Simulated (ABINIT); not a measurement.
# B2O3 (Cmc2_1): bands and cutoff in G0W0 with ABINIT

Wanted: a converged G0W0 gap of B2O3 (Cmc2_1), or an estimate of the limit.

Program: ABINIT 10.8.3. Level of theory: PBEsol and many-body steps on it, plane waves. Results are calculated unless marked as measured.

Most raw output is cut from this account.

## 1. Set-up

The structure is orthorhombic, space group Cmc2_1 (No. 36). The conventional cell has a = 7.817 Å, b = 4.618 Å, c = 4.133 Å, α = 90.00°, β = 90.00°, γ = 90.00°. Nearest to B lie 4 O at 1.38 to 1.51 Å. Nearest to O lie 2 B at 1.38 Å. Nearest to O lie 3 B at 1.50 to 1.51 Å. Farther neighbours and most contacts between anions are not listed.

The cell and positions are those that the Materials Project relaxed with its own functionals (PBE, PBE+U or r2SCAN), kept fixed.

## 2. Empty states on the mesh, 3×3×2 mesh, 402 bands

This step: ABINIT 10.8.3; DFT, PBEsol, plane waves, norm-conserving pseudopotentials.

The sums over transitions need many empty states on a uniform mesh; this step solves for them.

The input, run.abi:

```
acell 3*1.0 Angstrom
rprim 
  3.908652957500 -2.309224812200 0.000000000000
  3.908652957500 2.309224812200 0.000000000000
  0.000000000000 0.000000000000 4.133428500000
ntypat 2
znucl 5 8
natom 10
typat 1 1 1 1 2 2 2 2 2 2
xred 
  0.324448730000 0.005559930000 0.432205470000
  0.675551270000 0.994440070000 0.932205470000
  0.005559930000 0.324448730000 0.932205470000
  0.994440070000 0.675551270000 0.432205470000
  0.245118930000 0.754881070000 0.499814370000
  0.754881070000 0.245118930000 0.999814370000
  0.660523020000 0.921122190000 0.581586350000
  0.339476980000 0.078877810000 0.081586350000
  0.921122190000 0.660523020000 0.081586350000
  0.078877810000 0.339476980000 0.581586350000
pp_dirpath "pseudos"
pseudos "B.upf, O.upf"
ecut 36
ngkpt 3 3 2
nshiftk 1
shiftk 0 0 0
kptopt 1
chksymbreak 0
iscf -2
irdden 1
istwfk *1
nband 402
nbdbuf 36
tolwfr 1e-09
nstep 60
prtvol 0
indata_prefix "in"
outdata_prefix "out"
tmpdata_prefix "tmp"
```

On the command line:

```
OMP_NUM_THREADS=1 mpirun -n 4 abinit run.abi > log
```

It took 4 min on 4 MPI ranks of Arm Neoverse V2, shared host; peak memory 0.63 GiB.

Numbers from this step:

- gap: 8.555 eV
- k of the valence top: 0, 0, 0.5
- k of the conduction bottom: 0, 0, 0
- least direct gap: 8.796 eV
- k points computed: 8
- lowest point of the top converged band, above the valence top: 149.5421 eV

On this mesh the gap is 8.555 eV.

The density comes from a self-consistent run that is not shown.

## 3. Screening, 3×3×2 mesh, 91 bands, screening to 68.6 eV

The RPA dielectric matrix is built and inverted for each q.

This step: RPA screening on PBEsol, plane waves, norm-conserving pseudopotentials.

Changes to run.abi since step 2:

```diff
@@ -28,10 +28,11 @@
 chksymbreak 0
-iscf -2
-irdden 1
 istwfk *1
-nband 402
-nbdbuf 36
-tolwfr 1e-09
-nstep 60
-prtvol 0
+occopt 1
+irdwfk 1
+optdriver 3
+nband 91
+ecuteps 2.52
+inclvkb 2
+awtr 1
+symchi 1
 indata_prefix "in"
```

Run time: 33 s. Hardware: 4 MPI ranks; peak memory 1.1 GiB; 2.2 min of CPU time.

This step gave:

```
ε∞ with local fields, on this mesh, along the program's q direction : 2.933
the same without local fields                                       : 3.072
plasma frequency                                                    : 29.78 eV
plane waves in the screening matrix                                 : 91
```

Local fields lower ε∞ by 4 %. On a Γ-centred mesh this coarse the value itself is usually too large, while a short band sum pulls it down.

## 4. 91 bands, 68.6 eV

The self-energy is evaluated for the states that the input lists, and the levels follow from it, in one-shot runs by the linearised quasiparticle equation.

This step: G0W0 on PBEsol, plane waves, norm-conserving pseudopotentials.

Changes to run.abi since step 3:

```diff
@@ -31,8 +31,17 @@
 irdwfk 1
-optdriver 3
+optdriver 4
 nband 91
+gwcalctyp 0
+ecutsigx 36
+symsigma 1
+nkptgw 2
+kptgw 
+  0.0000000000 0.0000000000 0.5000000000
+  0.0000000000 0.0000000000 0.0000000000
+bdgw 
+  23 26
+  23 26
 ecuteps 2.52
-inclvkb 2
-awtr 1
-symchi 1
+irdscr 1
+ppmodel 1
 indata_prefix "in"
```

It took 3.8 s on 4 MPI ranks; peak memory 0.64 GiB.

This step gave:

| Quantity | Value |
| --- | --- |
| G0W0 gap on the points computed | 11.11 eV |
| starting gap on the mesh | 8.555 eV |
| k of the valence top | 0, 0, 0.5 |
| k of the conduction bottom | 0, 0, 0 |
| Z at the valence top | 0.835 |
| Z at the conduction bottom | 0.873 |
| least direct G0W0 gap on the computed points | 11.31 eV |

The gap on the mesh goes from 8.55 eV to 11.11 eV, a correction of +2.55 eV.

## 5. Screening, 3×3×2 mesh, 127 bands, screening to 90.6 eV

This step: RPA screening on PBEsol, plane waves, norm-conserving pseudopotentials.

Changes to run.abi since step 4:

```diff
@@ -31,17 +31,8 @@
 irdwfk 1
-optdriver 4
-nband 91
-gwcalctyp 0
-ecutsigx 36
-symsigma 1
-nkptgw 2
-kptgw 
-  0.0000000000 0.0000000000 0.5000000000
-  0.0000000000 0.0000000000 0.0000000000
-bdgw 
-  23 26
-  23 26
-ecuteps 2.52
-irdscr 1
-ppmodel 1
+optdriver 3
+nband 127
+ecuteps 3.33
+inclvkb 2
+awtr 1
+symchi 1
 indata_prefix "in"
```

It took 53 s on 4 MPI ranks; peak memory 1.5 GiB; 3.6 min of CPU time.

Numbers from this step:

- ε∞ with local fields, on this mesh, along the program's q direction: 2.935
- the same without local fields: 3.089
- plasma frequency: 29.78 eV
- plane waves in the screening matrix: 151

## 6. 127 bands, 90.6 eV

This step: G0W0 on PBEsol, plane waves, norm-conserving pseudopotentials.

Changes to run.abi since step 5:

```diff
@@ -31,8 +31,17 @@
 irdwfk 1
-optdriver 3
+optdriver 4
 nband 127
+gwcalctyp 0
+ecutsigx 36
+symsigma 1
+nkptgw 2
+kptgw 
+  0.0000000000 0.0000000000 0.5000000000
+  0.0000000000 0.0000000000 0.0000000000
+bdgw 
+  23 26
+  23 26
 ecuteps 3.33
-inclvkb 2
-awtr 1
-symchi 1
+irdscr 1
+ppmodel 1
 indata_prefix "in"
```

Elapsed: 5.4 s, on 4 MPI ranks; peak memory 0.7 GiB; 21 s of CPU time.

Numbers from this step:

```yaml
g0w0_gap_on_the_points_computed: 11.04 eV
starting_gap_on_the_mesh: 8.555 eV
k_of_the_valence_top: 0, 0, 0.5
k_of_the_conduction_bottom: 0, 0, 0
z_at_the_valence_top: 0.83
z_at_the_conduction_bottom: 0.87
least_direct_g0w0_gap_on_the_computed_points: 11.25 eV
```

Against G0W0 in ABINIT (3×3×2 mesh, 91 bands, screening to 68.6 eV, Godby-Needs plasmon pole), the gap moves by −0.073 eV.

## 7. Screening, 3×3×2 mesh, 183 bands, screening to 120.8 eV

This step: RPA screening on PBEsol, plane waves, norm-conserving pseudopotentials.

Changes to run.abi since step 6:

```diff
@@ -31,17 +31,8 @@
 irdwfk 1
-optdriver 4
-nband 127
-gwcalctyp 0
-ecutsigx 36
-symsigma 1
-nkptgw 2
-kptgw 
-  0.0000000000 0.0000000000 0.5000000000
-  0.0000000000 0.0000000000 0.0000000000
-bdgw 
-  23 26
-  23 26
-ecuteps 3.33
-irdscr 1
-ppmodel 1
+optdriver 3
+nband 183
+ecuteps 4.44
+inclvkb 2
+awtr 1
+symchi 1
 indata_prefix "in"
```

It took 79 s on 4 MPI ranks; peak memory 1.6 GiB.

This step gave:

* ε∞ with local fields, on this mesh, along the program's q direction: 2.914
* the same without local fields: 3.096
* plasma frequency: 29.78 eV
* plane waves in the screening matrix: 217

## 8. 183 bands, 120.8 eV

This step: G0W0 on PBEsol, plane waves, norm-conserving pseudopotentials.

Changes to run.abi since step 7:

```diff
@@ -31,8 +31,17 @@
 irdwfk 1
-optdriver 3
+optdriver 4
 nband 183
+gwcalctyp 0
+ecutsigx 36
+symsigma 1
+nkptgw 2
+kptgw 
+  0.0000000000 0.0000000000 0.5000000000
+  0.0000000000 0.0000000000 0.0000000000
+bdgw 
+  23 26
+  23 26
 ecuteps 4.44
-inclvkb 2
-awtr 1
-symchi 1
+irdscr 1
+ppmodel 1
 indata_prefix "in"
```

The job ended after 9.2 s (4 MPI ranks; peak memory 1.2 GiB).

Numbers from this step:

```yaml
g0w0_gap_on_the_points_computed: 11.09 eV
starting_gap_on_the_mesh: 8.555 eV
k_of_the_valence_top: 0, 0, 0.5
k_of_the_conduction_bottom: 0, 0, 0
least_direct_g0w0_gap_on_the_computed_points: 11.30 eV
```

Against G0W0 in ABINIT (3×3×2 mesh, 127 bands, screening to 90.6 eV, Godby-Needs plasmon pole), the gap moves by +0.051 eV.

## 9. Screening, 3×3×2 mesh, 260 bands, screening to 157 eV

This step: RPA screening on PBEsol, plane waves, norm-conserving pseudopotentials.

Changes to run.abi since step 8:

```diff
@@ -31,17 +31,8 @@
 irdwfk 1
-optdriver 4
-nband 183
-gwcalctyp 0
-ecutsigx 36
-symsigma 1
-nkptgw 2
-kptgw 
-  0.0000000000 0.0000000000 0.5000000000
-  0.0000000000 0.0000000000 0.0000000000
-bdgw 
-  23 26
-  23 26
-ecuteps 4.44
-irdscr 1
-ppmodel 1
+optdriver 3
+nband 260
+ecuteps 5.77
+inclvkb 2
+awtr 1
+symchi 1
 indata_prefix "in"
```

It took 2.3 min on 4 MPI ranks; peak memory 2.2 GiB; 9.2 min of CPU time.

This step gave:

```yaml
eps_infinity_with_local_fields_on_this_mesh_along_the_program_s_q_direction: 2.892
the_same_without_local_fields: 3.100
plasma_frequency: 29.78 eV
plane_waves_in_the_screening_matrix: 331
```

## 10. 260 bands, 157 eV

This step: G0W0 on PBEsol, plane waves, norm-conserving pseudopotentials.

Changes to run.abi since step 9:

```diff
@@ -31,8 +31,17 @@
 irdwfk 1
-optdriver 3
+optdriver 4
 nband 260
+gwcalctyp 0
+ecutsigx 36
+symsigma 1
+nkptgw 2
+kptgw 
+  0.0000000000 0.0000000000 0.5000000000
+  0.0000000000 0.0000000000 0.0000000000
+bdgw 
+  23 26
+  23 26
 ecuteps 5.77
-inclvkb 2
-awtr 1
-symchi 1
+irdscr 1
+ppmodel 1
 indata_prefix "in"
```

Elapsed: 22 s, on 4 MPI ranks; peak memory 1.9 GiB.

This step gave:

| Item | Value |
| --- | --- |
| G0W0 gap on the points computed | 11.18 eV |
| starting gap on the mesh | 8.555 eV |
| k of the valence top | 0, 0, 0.5 |
| k of the conduction bottom | 0, 0, 0 |
| least direct G0W0 gap on the computed points | 11.41 eV |

Against G0W0 in ABINIT (3×3×2 mesh, 183 bands, screening to 120.8 eV, Godby-Needs plasmon pole), the gap moves by +0.095 eV.

## 11. Screening, 3×3×2 mesh, 366 bands, screening to 201.4 eV

This step: RPA screening on PBEsol, plane waves, norm-conserving pseudopotentials.

Changes to run.abi since step 10:

```diff
@@ -31,17 +31,8 @@
 irdwfk 1
-optdriver 4
-nband 260
-gwcalctyp 0
-ecutsigx 36
-symsigma 1
-nkptgw 2
-kptgw 
-  0.0000000000 0.0000000000 0.5000000000
-  0.0000000000 0.0000000000 0.0000000000
-bdgw 
-  23 26
-  23 26
-ecuteps 5.77
-irdscr 1
-ppmodel 1
+optdriver 3
+nband 366
+ecuteps 7.4
+inclvkb 2
+awtr 1
+symchi 1
 indata_prefix "in"
```

Run time: 3.7 min. Hardware: 4 MPI ranks; peak memory 2.9 GiB.

This step gave:

```
ε∞ with local fields, on this mesh, along the program's q direction : 2.884
the same without local fields                                       : 3.102
plasma frequency                                                    : 29.78 eV
plane waves in the screening matrix                                 : 469
```

## 12. 366 bands, 201.4 eV

This step: G0W0 on PBEsol, plane waves, norm-conserving pseudopotentials.

Changes to run.abi since step 11:

```diff
@@ -31,8 +31,17 @@
 irdwfk 1
-optdriver 3
+optdriver 4
 nband 366
+gwcalctyp 0
+ecutsigx 36
+symsigma 1
+nkptgw 2
+kptgw 
+  0.0000000000 0.0000000000 0.5000000000
+  0.0000000000 0.0000000000 0.0000000000
+bdgw 
+  23 26
+  23 26
 ecuteps 7.4
-inclvkb 2
-awtr 1
-symchi 1
+irdscr 1
+ppmodel 1
 indata_prefix "in"
```

It took 55 s on 4 MPI ranks; peak memory 2.8 GiB.

This step gave:

```yaml
g0w0_gap_on_the_points_computed: 11.25 eV
starting_gap_on_the_mesh: 8.555 eV
k_of_the_valence_top: 0, 0, 0.5
k_of_the_conduction_bottom: 0, 0, 0
least_direct_g0w0_gap_on_the_computed_points: 11.47 eV
```

Against G0W0 in ABINIT (3×3×2 mesh, 260 bands, screening to 157 eV, Godby-Needs plasmon pole), the gap moves by +0.067 eV.

## 13. The runs together

Times are wall times on 4 MPI ranks of Arm Neoverse V2, shared host, good to a factor of about two. A run's time includes the screening step that it read.

```csv
run,mesh,bands,screening cutoff (eV),DFT gap (eV),gap on the mesh (eV),direct (eV),ε∞ used,time
"91 bands, 68.6 eV",3×3×2,91,68.6,8.555,11.109,11.310,2.93,37 s
"127 bands, 90.6 eV",3×3×2,127,90.6,8.555,11.036,11.251,2.93,59 s
"183 bands, 120.8 eV",3×3×2,183,120.8,8.555,11.087,11.304,2.91,88 s
"260 bands, 157 eV",3×3×2,260,157,8.555,11.182,11.407,2.89,2.7 min
"366 bands, 201.4 eV",3×3×2,366,201.4,8.555,11.249,11.470,2.88,4.6 min
```

## 14. Results

```
91 bands, 68.6 eV   : 11.109 eV
127 bands, 90.6 eV  : 11.036 eV
183 bands, 120.8 eV : 11.087 eV
260 bands, 157 eV   : 11.182 eV
366 bands, 201.4 eV : 11.249 eV
known limits        : not at the basis limit; coarse k mesh
```

**Reading.** From the first rung to the last the gap moves by +0.14 eV for 7.6 times the time. In the G0W0 runs levels were corrected at 2 k points alone, so a gap called «on the mesh» is the least over those, and an edge elsewhere would be missed. The 3×3×2 mesh is coarse for this cell, which bears on the long-range parts of exchange and screening.

[Paths, hosts, dates, memory and timing lines, banners, echoed tables and standing remarks are left out of the program output.]

[Logs are printed without paths, hosts, clocks, repeated set-up lines and the standing remarks that a program may print on its own settings, such as how far it seeks lower states.]

[Runs of the session that timed out or met a known fault of the program may be left out.]

[Hosts, paths, dates, database ids (printed as entryN), source tags and the programs' standing remarks are cut or masked in the printed files.]

[G0W0 gaps are taken among the corrected bands and points alone; a level outside them can change the order at an edge.]

[Where the unnamed code stands beside ABINIT at settings called matched, ABINIT's density can come from a denser mesh and the files from another edition; pairs whose starting gaps differed by over 0.03 eV were left out, so agreement reads better than it is.]
